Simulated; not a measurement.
# Simulated XPS, UPS and emission spectra of NaNO3, part 4 of 5

Aim: the valence spectrum of NaNO3 from He I to hard X-rays, and which orbitals make each feature.

DFT, LDA, plane-wave PAW, default files, scalar-relativistic (the session's first sound run).

So far. Step 4 (With PBEsol): At this level the gap is 2.88 eV on the path. Step 5 (Another set of PAW files): The gap on the path, least direct gap on the path and gap on the k-mesh move by 0.03 eV at most against the base run, so this change doesn't matter for them.

## (6) Another volume

This step: DFT, LDA, plane-wave PAW, default files, scalar-relativistic.

A changed volume shows how band widths and levels follow the bond length.

The cell differs from the one that the last finished run ended in (a 4.067 → 3.955 Å, b 4.067 → 3.955 Å, c 4.067 → 3.955 Å).

The input, input.yaml:

```yaml
crystal:
  lattice:
    - [2.4348405419, 1.4057558424, 2.7820338555]
    - [-2.4348405419, 1.4057558424, 2.7820338555]
    - [0.0, -2.8115116846, 2.7820338555]
  atoms:
    - { symbol: Na, position: [0.0, 0.0, 0.0] }
    - { symbol: O, position: [0.75143174, 0.24856826, 0.5] }
    - { symbol: O, position: [0.24856826, 0.5, 0.75143174] }
    - { symbol: O, position: [0.5, 0.75143174, 0.24856826] }
    - { symbol: "N", position: [0.5, 0.5, 0.5] }
kpoints:
  mp_grid: { grid: [8, 8, 8] }
  band_path:
    path:
      - [[0.0, 0.0, 0.0], [0.5, 0.5, 0.5], [0.663116, 0.336884, 0.5]]
      - [[0.5, -0.336884, 0.336884], [0.5, 0.0, 0.0], [0.0, 0.0, 0.0], [0.418442, -0.418442, 0.0]]
      - [[0.581558, 0.0, 0.418442], [0.5, 0.0, 0.5], [0.0, 0.0, 0.0]]
    npoints: 12
scf:
  occupations: { method: fermi_dirac, width: 0.02 }
  n_extra_bands: 14
hamiltonian:
  xc: lda
  pseudopotentials: { kind: paw }
output:
  forces: true
  stress: true
  dos:
    projected: true
    de: 0.05
    e_range: [-36, 12]
    nscf_kmesh: { grid: [12, 12, 12] }
  fatbands: true
```

The run is started by

```bash
$ dft run input.yaml --threads 2 --pin off --max-ram 4096MiB --backend cpu --events-out ev --progress --plain --runs-dir out
```

Numbers of over 12 decimals in the logs are rounded to 6 here.

Output:

```text
[...]
Crystal: 5 atoms, lattice volume = 57.134 Å³
Basis set: ecut = 420 eV, 1131 PW (Γ)
Bands: 30, of which v1, the nominal top of the filled ones, is band 16 counted from 1 (15 counted from 0)
Symmetry: 6 space group operations
[...]
k-points: 65 of 512 (time reversal used)
[...]
SCF iter   1: F=—  HF=-3503.516633 eV  |F-HF|=—  |Δ(HF+E_count)|=         —  Δρ=1.27e-2  dr2=6.70e-2  ethr=1.77e-3  ⟨swp⟩=6.0  Hψ=9889  notcnv=0  defer=11
[...]
SCF iter   7: F=-3503.491070 eV  HF=-3503.491070 eV  |F-HF|=8.80e-10  |Δ(HF+E_count)|=   1.45e-8  Δρ=3.29e-6  dr2=1.88e-9  ethr=3.13e-10  ⟨swp⟩=8.1  Hψ=9036  notcnv=0
SCF 1 converged in 7 iterations: F = -3503.491070 eV  dr2 = 1.88e-9
[...]
SCF converged after 7 iterations
Free energy (F): -3503.491070 eV
[...]
Internal energy: -3503.491070 eV  (E = F + TS)
E sigma→0 (E₀):  -3503.491070 eV
Fermi energy:    3.979964 eV
[...]
--- Forces (eV/Å), atoms counted from 1 ---
  atom   1  Na     0.00000000     0.00000000    -0.00000000
  atom   2  O      1.47993942    -0.00000000    -0.00000000
  atom   3  O     -0.73996971    -1.28166513     0.00000000
  atom   4  O     -0.73996971     1.28166513    -0.00000000
  atom   5  N      0.00000000     0.00000000    -0.00000000
  max |Σ_I F_I| component: 2.78e-17 eV/Å
--- Stress (GPa, compression-positive) ---
        8.532591      -0.000000      -0.000000
       -0.000000       8.532591      -0.000000
       -0.000000      -0.000000       0.028587
  P = ⅓ Tr σ = 5.6979 GPa (56.979 kbar)
--- Band table (eV; the first three rows and the last of 65) ---
  k-point 0: bands = [... 12 lower, 0.1541, 0.5907, 0.5907, 2.0239, 6.6637, 8.1119, 13.5273, 13.5273, ... 10 higher]
  k-point 1: bands = [... 12 lower, 0.2325, 0.4717, 0.6102, 2.0792, 6.6108, 8.3866, 13.1044, 13.5520, ... 10 higher]
  k-point 2: bands = [... 12 lower, 0.0597, 0.3883, 0.6823, 2.2111, 6.5276, 9.0398, 12.5517, 13.2271, ... 10 higher]
  k-point 64: bands = [... 12 lower, 0.4509, 1.0283, 1.0283, 1.7717, 5.4225, 12.0848, 13.2246, 13.2246, ... 10 higher]
```

Run time: 20 s. Hardware: 2 threads of Arm Neoverse V2, shared host; peak memory 0.39 GiB.

This step gave:

```
free energy                                    : -3503.4911 eV
Fermi energy                                   : 3.980 eV
pressure                                       : 5.698 GPa
gap on the k-mesh                              : 2.965 eV
share of occupied states in no projected shell : 0.0066 of the occupied states in the window
gap on the path                                : 2.957 eV
least direct gap on the path                   : 3.651 eV
valence top on path                            : 0.0073 eV
```

The electronic bands at the labelled points (eV, zero at the valence-band maximum; v1 is the highest filled band, c1 the lowest empty one):

| point | v4 | v3 | v2 | v1 | c1 | c2 |
| --- | --- | --- | --- | --- | --- | --- |
| Γ | -2.30 | -1.87 | -1.87 | -0.43 | 4.21 | 5.65 |
| halfway | -2.01 | -1.99 | -1.16 | -0.57 | 3.33 | 7.47 |
| T | -2.01 | -1.43 | -1.43 | -0.69 | 2.96 | 9.63 |
| halfway | -2.10 | -1.54 | -1.44 | -0.56 | 3.10 | 9.73 |
| H2 | -2.31 | -1.80 | -1.46 | -0.30 | 3.42 | 9.63 |
| jump to H0 | -2.31 | -1.80 | -1.46 | -0.30 | 3.42 | 9.63 |
| halfway | -2.46 | -2.32 | -1.53 | 0.01 | 3.94 | 8.37 |
| L | -2.54 | -2.17 | -1.59 | -0.06 | 4.01 | 7.63 |
| halfway | -2.40 | -2.07 | -1.78 | -0.25 | 4.07 | 6.58 |
| Γ | -2.30 | -1.87 | -1.87 | -0.43 | 4.21 | 5.65 |
| halfway | -2.28 | -2.25 | -1.85 | -0.10 | 4.14 | 7.00 |
| S0 | -2.52 | -2.40 | -1.31 | -0.02 | 3.80 | 8.99 |
| jump to S2 | -2.52 | -2.40 | -1.31 | -0.02 | 3.80 | 8.99 |
| halfway | -2.54 | -2.40 | -1.25 | -0.04 | 3.75 | 9.27 |
| F | -2.52 | -2.40 | -1.23 | -0.04 | 3.74 | 9.40 |
| halfway | -2.29 | -2.20 | -1.48 | -0.27 | 3.81 | 7.21 |
| Γ | -2.30 | -1.87 | -1.87 | -0.43 | 4.21 | 5.65 |

Of the projections kept (Na s, O s, O p, N s, N p, not projected), the largest for each band there; the rest of the weight can lie on other orbitals:

| point | v4 | v3 | v2 | v1 | c1 | c2 |
| --- | --- | --- | --- | --- | --- | --- |
| Γ | O p 0.99 | O p 0.98 | O p 0.98 | O p 0.99 | O p 0.61 | Na s 0.64 |
| T | O p 0.98 | O p 0.99 | O p 0.99 | O p 0.98 | O p 0.49 | not projected 0.57 |
| H2 | O p 0.96 | O p 0.97 | O p 0.99 | O p 0.99 | O p 0.55 | not projected 0.64 |
| H0 | O p 0.96 | O p 0.97 | O p 0.99 | O p 0.99 | O p 0.55 | not projected 0.64 |
| L | O p 0.99 | O p 0.99 | O p 0.98 | O p 0.99 | O p 0.59 | not projected 0.81 |
| Γ | O p 0.99 | O p 0.98 | O p 0.98 | O p 0.99 | O p 0.61 | Na s 0.64 |

The electronic bands as a text plot (rows in eV, shown from -8.0 to 5.7 only; labels by their first letter):

```
    5.4 |                                +
    4.8 |
    4.2 |++                  +++++++++++++++++++++            +++
    3.7 |  +++          +++++                     ++++++++++++
    3.1 |     ++++++++++
    2.5 |
    2.0 |
    1.4 |
    0.8 |
    0.3 |                  ****                 *****
   -0.3 |******       *****    *****************     ************
   -0.9 |     ********
   -1.5 | ****     ******************           ***************
   -2.0 |*******************   *****************          *******
   -2.6 |*******        ***************** ***********************
   -3.2 |
   -3.7 |
   -4.3 |
   -4.9 |
   -5.4 |
   -6.0 |
   -6.6 |
   -7.1 |********************************************************
   -7.7 |     ****** *********                  ***********
         Γ          T  H|H       L       Γ         S|SF         Γ
```

The DOS has structure finer than the step of the table below, so its rows give means over 1 eV, whole bins alone (the curve runs from -27.8 to 13.5 eV). Peaks (eV: height): total -20.8: 16.9, -20.6: 20.9, -20.2: 18.9, -7.2: 16.0; O 2p -7.4: 6.86, -7.2: 8.78, -2.4: 10.6, 0.0: 8.54; O 2s -26.3: 5.71, -20.2: 6.63, -7.4: 3.42, -7.2: 4.73; N 2p -20.8: 2.05, -20.2: 4.68, -8.3: 2.60, -7.2: 2.11; Na 3s -26.3: 0.360, 7.7: 0.322, 9.6: 1.48, 10.9: 0.424.

* holds the states left over by the projection beside any projected weight of its own. The DOS by E, zero at the valence-band maximum; means over each step; 7 of 8 lines; values in states/eV/cell:

| E (eV) | total | O 2p | O 2s | N 2p | Na 3s | Na 3p* | N 2s |
| --- | --- | --- | --- | --- | --- | --- | --- |
| -27 | 0 | 0 | 0 | 0 | 0 | 0 | 0 |
| -26 | 2.00 | 0.364 | 0.767 | 1.5e-4 | 0.0378 | 0 | 0.806 |
| -25 | 0 | 0 | 0 | 0 | 0 | 0 | 0 |
| -24 | 0 | 0 | 0 | 0 | 0 | 0 | 0 |
| -23 | 0 | 0 | 0 | 0 | 0 | 0 | 0 |
| -22 | 0 | 0 | 0 | 0 | 0 | 0 | 0 |
| -21 | 6.15 | 0.0721 | 0.762 | 0.494 | 0.00909 | 0 | 0.00130 |
| -20 | 3.85 | 0.194 | 1.44 | 1.01 | 0.00980 | 0 | 2.6e-4 |
| -19 | 0 | 0 | 0 | 0 | 0 | 0 | 0 |
| -18 | 0 | 0 | 0 | 0 | 0 | 0 | 0 |
| -17 | 0 | 0 | 0 | 0 | 0 | 0 | 0 |
| -16 | 0 | 0 | 0 | 0 | 0 | 0 | 0 |
| -15 | 0 | 0 | 0 | 0 | 0 | 0 | 0 |
| -14 | 0 | 0 | 0 | 0 | 0 | 0 | 0 |
| -13 | 0 | 0 | 0 | 0 | 0 | 0 | 0 |
| -12 | 0 | 0 | 0 | 0 | 0 | 0 | 0 |
| -11 | 0 | 0 | 0 | 0 | 0 | 0 | 0 |
| -10 | 0.149 | 0.0566 | 0.0518 | 0.00418 | 0.0208 | 0.00117 | 0.0147 |
| -9 | 2.45 | 0.964 | 0.859 | 0.370 | 0.0738 | 0.0357 | 0.147 |
| -8 | 1.99 | 0.892 | 0.213 | 0.837 | 0.0169 | 0.0250 | 0.00532 |
| -7 | 3.41 | 1.88 | 0.986 | 0.446 | 0.0420 | 0.0565 | 4.8e-4 |
| -6 | 0 | 0 | 0 | 0 | 0 | 0 | 0 |
| -5 | 0 | 0 | 0 | 0 | 0 | 0 | 0 |
| -4 | 0 | 0 | 0 | 0 | 0 | 0 | 0 |
| -3 | 1.72 | 1.64 | 0.0150 | 0.00501 | 0.0485 | 0.0188 | 2.8e-4 |
| -2 | 5.21 | 5.10 | 0.0156 | 0.0108 | 0.0162 | 0.0647 | 9.8e-4 |
| -1 | 1.18 | 1.16 | 0.00254 | 0.00309 | 0.00237 | 0.0102 | 8.3e-5 |
| 0 | 1.89 | 1.88 | 4.1e-4 | 0.00150 | 0.00285 | 0.00916 | 0 |
| 1 | 0 | 0 | 0 | 0 | 0 | 0 | 0 |
| 2 | 0 | 0 | 0 | 0 | 0 | 0 | 0 |
| 3 | 0.310 | 0.162 | 0.00147 | 0.115 | 0.0198 | 0.0118 | 5.2e-5 |
| 4 | 1.69 | 0.978 | 0.00568 | 0.632 | 0.0272 | 0.0473 | 2.8e-4 |
| 5 | 0 | 0 | 0 | 0 | 0 | 0 | 0 |
| 6 | 0.102 | 0.00509 | 0.0256 | 0.00108 | 0.0632 | 0.00408 | 0.00265 |
| 7 | 0.385 | 0.0280 | 0.0653 | 0.00649 | 0.224 | 0.0478 | 0.0136 |
| 8 | 0.763 | 0.0533 | 0.0625 | 0.0220 | 0.281 | 0.299 | 0.0456 |
| 9 | 0.780 | 0.0793 | 0.0445 | 0.0244 | 0.222 | 0.344 | 0.0659 |
| 10 | 3.47 | 0.561 | 0.155 | 0.150 | 0.475 | 1.74 | 0.393 |
| 11 | 2.06 | 0.161 | 0.0385 | 0.0786 | 0.167 | 1.51 | 0.112 |
| 12 | 0.915 | 0.105 | 0.0146 | 0.0241 | 0.0317 | 0.638 | 0.101 |

Maxima picked by a test of local sharpness, so broad peaks and shoulders can be missing; peaks within 0.45 eV of a curve's cut are left out. Valence peaks, by row:

| photon energy (eV) | binding energy (eV) | height (% of the maximum within 13 eV) | main shell | its share (%) |
| --- | --- | --- | --- | --- |
| 21.2 | 2.374 | 100 | O 2p | 99.67 |
| 21.2 | 1.524 | 41.88 | O 2p | 99.63 |
| 21.2 | 0.07353 | 47.06 | O 2p | 99.88 |
| 100 | 26.32 | 70.03 | O 2s | 42.25 |
| 100 | 20.72 | 358.1 | Na 2p | 92.35 |
| 100 | 20.32 | 194.8 | Na 2p | 62.67 |
| 100 | 9.074 | 44.72 | O 2s | 49.61 |
| 100 | 8.424 | 34.66 | O 2p | 52.73 |
| 100 | 7.324 | 95.81 | O 2p | 58.09 |
| 100 | 2.374 | 100 | O 2p | 99.34 |
| 100 | 1.524 | 41.91 | O 2p | 99.29 |
| 100 | 0.07353 | 46.93 | O 2p | 99.81 |
| 900 | 26.32 | 138.3 | O 2s | 58.75 |
| 900 | 20.72 | 230.1 | Na 2p | 76.94 |
| 900 | 20.32 | 203 | O 2s | 65.99 |
| 900 | 9.074 | 71.01 | O 2s | 85.77 |
| 900 | 8.424 | 14.54 | O 2s | 59.96 |
| 900 | 7.324 | 100 | O 2s | 88.14 |
| 900 | 2.374 | 19.91 | O 2p | 93.19 |
| 900 | 1.524 | 8.325 | O 2p | 93.32 |
| 900 | 0.07353 | 8.867 | O 2p | 98.65 |
| 1487 | 26.32 | 142.7 | O 2s | 60.06 |
| 1487 | 20.77 | 170.8 | Na 2p | 62.07 |
| 1487 | 20.32 | 185 | O 2s | 76.39 |
| 1487 | 9.074 | 73 | O 2s | 88 |
| 1487 | 8.474 | 12.87 | O 2s | 72.58 |
| 1487 | 7.324 | 100 | O 2s | 92.97 |
| 1487 | 2.374 | 12.11 | O 2p | 88.24 |
| 1487 | 1.524 | 5.052 | O 2p | 88.59 |
| 1487 | 0.07353 | 5.161 | O 2p | 97.65 |
| 8048 | 26.32 | 144 | O 2s | 63.02 |
| 8048 | 20.87 | 94.64 | O 2s | 82.75 |
| 8048 | 20.32 | 157.9 | O 2s | 94.82 |
| 8048 | 9.074 | 74.91 | O 2s | 90.86 |
| 8048 | 7.324 | 100 | O 2s | 98.5 |

Spectra as before, but with a recipe of its own (widths, and in some runs the light), which changes peak heights and what is resolved: Gaussian 0.1 eV, Lorentzian 0.2 eV plus 0 times the binding energy, linear light, analyser at 0°, Fermi edge at 77 K; some photon energies differ too.

The two runs compared:

| quantity | this run | base run | difference |
| --- | --- | --- | --- |
| gap on the path (eV) | 2.9573 | 2.7759 | 0.181 |
| least direct gap on the path (eV) | 3.6507 | 3.3914 | 0.259 |
| gap on the k-mesh (eV) | 2.9646 | 2.7745 | 0.190 |

The two runs differ clearly in the least direct gap on the path: 3.65 eV against 3.39 eV.

## (7) Other settings

This step: DFT, LDA, plane-wave PAW, default files, scalar-relativistic; changed: scf.convergence.dr2_threshold = 1e-09, kpoints.mp_grid.shift = [0.5, 0.5, 0.5], basis.ecutwfc = "800 eV".

Some settings are changed to see whether the read-outs move.

The input, input.yaml:

```yaml
crystal:
  lattice:
    - [2.5034634126, 1.4453752752, 2.8604419262]
    - [-2.5034634126, 1.4453752752, 2.8604419262]
    - [0.0, -2.8907505503, 2.8604419262]
  atoms:
    - { symbol: Na, position: [0.0, 0.0, 0.0] }
    - { symbol: O, position: [0.75143174, 0.24856826, 0.5] }
    - { symbol: O, position: [0.24856826, 0.5, 0.75143174] }
    - { symbol: O, position: [0.5, 0.75143174, 0.24856826] }
    - { symbol: "N", position: [0.5, 0.5, 0.5] }
kpoints:
  mp_grid: { grid: [6, 6, 6], shift: [0.5, 0.5, 0.5] }
scf:
  occupations: { method: fermi_dirac, width: 0.02 }
  n_extra_bands: 14
  convergence: { dr2_threshold: 1.0e-09 }
hamiltonian:
  xc: lda
  pseudopotentials: { kind: paw }
output:
  forces: true
  stress: true
  dos:
    projected: true
    de: 0.05
    e_range: [-36, 12]
    nscf_kmesh: { grid: [12, 12, 12] }
basis:
  ecutwfc: "800 eV"
```

Output:

```text
Warning: output.stress: scf.convergence.dr2_threshold = 1e-9 eV is looser than the 5e-10 eV advised for a printed stress (1e-10 eV for each atom of the cell: 5). What an SCF threshold leaves in a stress goes as its square root, and in the free energy as the threshold itself, and one threshold admits the most on a small cell: [figures from the program's tests cut] Set scf.convergence.dr2_threshold to 5e-10 eV or tighter. The threshold is an SCF's pass mark: one that does not reach it within its budget of iterations ends unconverged, or closes short of it on a stop that the run arms, and scf.convergence.dr2_threshold's page says what that costs each kind of run
[...]
Crystal: 5 atoms, lattice volume = 62.102 Å³
Basis set: ecut = 800 eV, 3205 PW (Γ)
Bands: 30, of which v1, the nominal top of the filled ones, is band 16 counted from 1 (15 counted from 0)
Symmetry: 6 space group operations
[...]
k-points: 28 of 216 (time reversal used)
[...]
SCF iter   1: F=—  HF=-3503.567772 eV  |F-HF|=—  |Δ(HF+E_count)|=         —  Δρ=1.26e-2  dr2=7.19e-2  ethr=1.77e-3  ⟨swp⟩=6.1  Hψ=4292  notcnv=0  defer=6
[...]
SCF iter   8: F=-3503.540944 eV  HF=-3503.540944 eV  |F-HF|=7.28e-12  |Δ(HF+E_count)|=  4.26e-10  Δρ=2.95e-7  dr2=1.94e-11  ethr=3.13e-12  ⟨swp⟩=8.3  Hψ=4097  notcnv=0
SCF 1 converged in 8 iterations: F = -3503.540944 eV  dr2 = 1.94e-11
[...]
SCF converged after 8 iterations
Free energy (F): -3503.540944 eV
[...]
Internal energy: -3503.540944 eV  (E = F + TS)
E sigma→0 (E₀):  -3503.540944 eV
Fermi energy:    3.100015 eV
[...]
--- Forces (eV/Å), atoms counted from 1 ---
  atom   1  Na    -0.00000000     0.00000000    -0.00000000
  atom   2  O     -0.86263742    -0.00000000     0.00000000
  atom   3  O      0.43131871     0.74706592    -0.00000000
  atom   4  O      0.43131871    -0.74706592     0.00000000
  atom   5  N     -0.00000000     0.00000000     0.00000000
  max |Σ_I F_I| component: 3.70e-17 eV/Å
--- Stress (GPa, compression-positive) ---
       -5.805109       0.000000       0.000000
        0.000000      -5.805109       0.000000
        0.000000       0.000000      -1.847615
  P = ⅓ Tr σ = -4.4859 GPa (-44.859 kbar)
--- Band table (eV; the first three rows and the last of 28) ---
  k-point 0: bands = [... 12 lower, -0.2527, -0.1059, 0.1312, 1.2665, 5.3633, 7.1896, 12.0607, 12.3525, ... 10 higher]
  k-point 1: bands = [... 12 lower, -0.3548, -0.1811, 0.2455, 1.3391, 5.2229, 7.8509, 11.4298, 12.0175, ... 10 higher]
  k-point 2: bands = [... 12 lower, -0.6020, -0.2641, 0.2973, 1.5164, 5.2346, 8.8312, 10.7547, 11.2076, ... 10 higher]
  k-point 27: bands = [... 12 lower, -0.2572, 0.1834, 0.3850, 1.2081, 4.6111, 10.5259, 11.5842, 11.9107, ... 10 higher]
```

Elapsed: 28 s, on 2 threads; peak memory 0.65 GiB; 55 s of CPU time.

Numbers from this step:

```
free energy                                    : -3503.5409 eV
Fermi energy                                   : 3.100 eV
pressure                                       : -4.486 GPa
gap on the k-mesh                              : 2.807 eV
share of occupied states in no projected shell : 0.0063 of the occupied states in the window
```

The DOS has structure finer than the step of the table below, so its rows give means over 2 eV, whole bins alone (the curve runs from -26.9 to 13.4 eV). Peaks (eV: height): total -25.4: 16.6, -20.8: 46.9, -19.8: 25.9, -7.1: 16.1; O 2p -7.1: 8.86, -2.2: 12.1, -1.4: 4.56, -0.1: 7.59; O 2s -25.4: 6.46, -19.8: 14.3, -9.1: 4.49, -7.1: 4.36; N 2p -19.8: 8.69, -7.8: 2.94, -7.1: 2.56, 13.2: 1.56; Na 3s -25.4: 0.357, -7.2: 0.307, 7.3: 0.326, 9.0: 1.84.

* holds the states left over by the projection beside any projected weight of its own. DOS against E, zero at the valence-band maximum; means over each step; 7 of 8 lines; values in states/eV/cell:

| E (eV) | total | O 2p | O 2s | N 2p | Na 3s | Na 3p* | N 2s |
| --- | --- | --- | --- | --- | --- | --- | --- |
| -22 | 0 | 0 | 0 | 0 | 0 | 0 | 0 |
| -20 | 5.00 | 0.116 | 1.16 | 0.703 | 0.00994 | 0 | 7.9e-4 |
| -18 | 0 | 0 | 0 | 0 | 0 | 0 | 0 |
| -16 | 0 | 0 | 0 | 0 | 0 | 0 | 0 |
| -14 | 0 | 0 | 0 | 0 | 0 | 0 | 0 |
| -12 | 0 | 0 | 0 | 0 | 0 | 0 | 0 |
| -10 | 0.970 | 0.353 | 0.460 | 0.00628 | 0.0398 | 0.0122 | 0.0979 |
| -8 | 2.83 | 1.41 | 0.511 | 0.831 | 0.0280 | 0.0393 | 0.00398 |
| -6 | 0.204 | 0.111 | 0.0549 | 0.0336 | 0.00109 | 0.00330 | 1.3e-5 |
| -4 | 0 | 0 | 0 | 0 | 0 | 0 | 0 |
| -2 | 3.99 | 3.89 | 0.0132 | 0.00911 | 0.0356 | 0.0434 | 6.3e-4 |
| 0 | 1.01 | 0.999 | 1.9e-4 | 9.0e-4 | 0.00192 | 0.00471 | 0 |
| 2 | 0.0417 | 0.0211 | 1.2e-4 | 0.0159 | 0.00333 | 0.00125 | 0 |
| 4 | 0.958 | 0.552 | 0.00292 | 0.361 | 0.0188 | 0.0243 | 1.7e-4 |
| 6 | 0.221 | 0.0180 | 0.0413 | 0.00293 | 0.132 | 0.0159 | 0.0112 |
| 8 | 0.943 | 0.154 | 0.0702 | 0.0224 | 0.273 | 0.277 | 0.146 |
| 10 | 2.54 | 0.363 | 0.0809 | 0.131 | 0.322 | 1.43 | 0.214 |
| 12 | 1.50 | 0.206 | 0.0498 | 0.185 | 0.0339 | 0.965 | 0.0630 |

This run's widths, added to any smearing of the DOS itself: Gaussian 0.15 eV, Lorentzian 0.05 eV plus 0.08 an eV of depth. Table of intensity by binding energy, zero at the valence-band maximum; values in % of the maximum within 13 eV:

| binding energy (eV) | 21.2 eV | 100 eV | 150 eV | 1486.7 eV | 5414.7 eV |
| --- | --- | --- | --- | --- | --- |
| 0 | 48.7 | 48.7 | 48.6 | 11.9 | 3.23 |
| 2 | 88.8 | 88.8 | 88.8 | 23.1 | 7.42 |
| 4 | 0.942 | 1.95 | 2.18 | 2.22 | 1.98 |
| 6 | - | 5.07 | 6.00 | 9.57 | 9.42 |
| 8 | - | 21.4 | 23.3 | 26.0 | 24.4 |
| 10 | - | 5.95 | 7.97 | 18.6 | 19.0 |
| 12 | - | 1.71 | 2.27 | 3.62 | 3.34 |
| 14 | - | 1.92 | 2.60 | 3.49 | 2.98 |
| 16 | - | 3.42 | 4.69 | 6.10 | 5.09 |
| 18 | - | 9.97 | 13.8 | 19.5 | 16.8 |
| 20 | - | 57.7 | 79.7 | 105 | 87.8 |
| 22 | - | 28.5 | 38.9 | 32.4 | 19.8 |
| 24 | - | 8.65 | 12.1 | 19.8 | 17.6 |
| 26 | - | 8.09 | 11.7 | 28.6 | 28.2 |

Maxima picked by a test of local sharpness, so broad peaks and shoulders can be missing; peaks within 0.45 eV of a curve's cut are left out. Valence peaks, by row:

| photon energy (eV) | binding energy (eV) | height (% of the maximum within 13 eV) | main shell | its share (%) |
| --- | --- | --- | --- | --- |
| 21.2 | 2.122 | 100 | O 2p | 99.68 |
| 21.2 | 1.372 | 46.86 | O 2p | 99.64 |
| 21.2 | 0.07188 | 69.29 | O 2p | 99.87 |
| 100 | 25.27 | 10.9 | O 2s | 33.6 |
| 100 | 20.77 | 81.55 | Na 2p | 89.69 |
| 100 | 9.172 | 21.49 | O 2s | 48.37 |
| 100 | 7.122 | 50.4 | O 2p | 57.79 |
| 100 | 2.122 | 100 | O 2p | 99.15 |
| 100 | 1.372 | 47.03 | O 2p | 98.88 |
| 100 | 0.07188 | 69.11 | O 2p | 99.55 |
| 150 | 25.27 | 15.81 | O 2s | 38.41 |
| 150 | 20.77 | 111.3 | Na 2p | 89.07 |
| 150 | 9.172 | 29.35 | O 2s | 58.74 |
| 150 | 7.122 | 59.54 | O 2p | 48.73 |
| 150 | 2.122 | 100 | O 2p | 98.78 |
| 150 | 1.372 | 47.07 | O 2p | 98.42 |
| 150 | 0.07188 | 68.97 | O 2p | 99.38 |
| 1487 | 25.32 | 38.7 | O 2s | 59.17 |
| 1487 | 19.97 | 105.2 | O 2s | 71.08 |
| 1487 | 9.172 | 75.38 | O 2s | 85.85 |
| 1487 | 7.122 | 100 | O 2s | 91.21 |
| 1487 | 2.122 | 26.21 | O 2p | 87.5 |
| 1487 | 1.372 | 12.49 | O 2p | 86.12 |
| 1487 | 0.07188 | 16.7 | O 2p | 95.25 |
| 5415 | 25.37 | 38.32 | O 2s | 63.74 |
| 5415 | 19.82 | 90.7 | O 2s | 91.48 |
| 5415 | 9.172 | 77.87 | O 2s | 88.62 |
| 5415 | 7.122 | 100 | O 2s | 97.26 |
| 5415 | 2.172 | 8.805 | O 2p | 58.04 |
| 5415 | 1.372 | 4.184 | O 2p | 58.17 |
| 5415 | 0.07188 | 4.37 | O 2p | 82.41 |

Spectra as before, but with a recipe of its own (widths, and in some runs the light), which changes peak heights and what is resolved: Gaussian 0.15 eV, Lorentzian 0.05 eV plus 0.08 times the binding energy, linear light, analyser at 0°, Fermi edge at 77 K; some photon energies differ too.

Side by side:

| quantity | this run | base run | difference |
| --- | --- | --- | --- |
| gap on the k-mesh (eV) | 2.8066 | 2.7745 | 0.0320 |

One result that differs is the gap on the k-mesh, 2.81 eV against 2.77 eV.

The gap on the k-mesh moves by 0.03 eV at most against the base run, so this change doesn't matter for them.

(Part 4 of 5 ends here.)

[Logs are printed without paths, hosts, clocks, repeated set-up lines and the standing remarks that a program may print on its own settings, such as how far it seeks lower states.]

[Hosts, paths, dates, database ids (printed as entryN), source tags and the programs' standing remarks are cut or masked in the printed files.]

[Maps of the electrostatic potential energy from the program leave out the sawtooth potential of an applied field or a dipole correction, so their vacuum need not be flat; work functions include it.]

[Peak lists hold at most the 14 tallest peaks of each spectrum; further lines can be left out.]
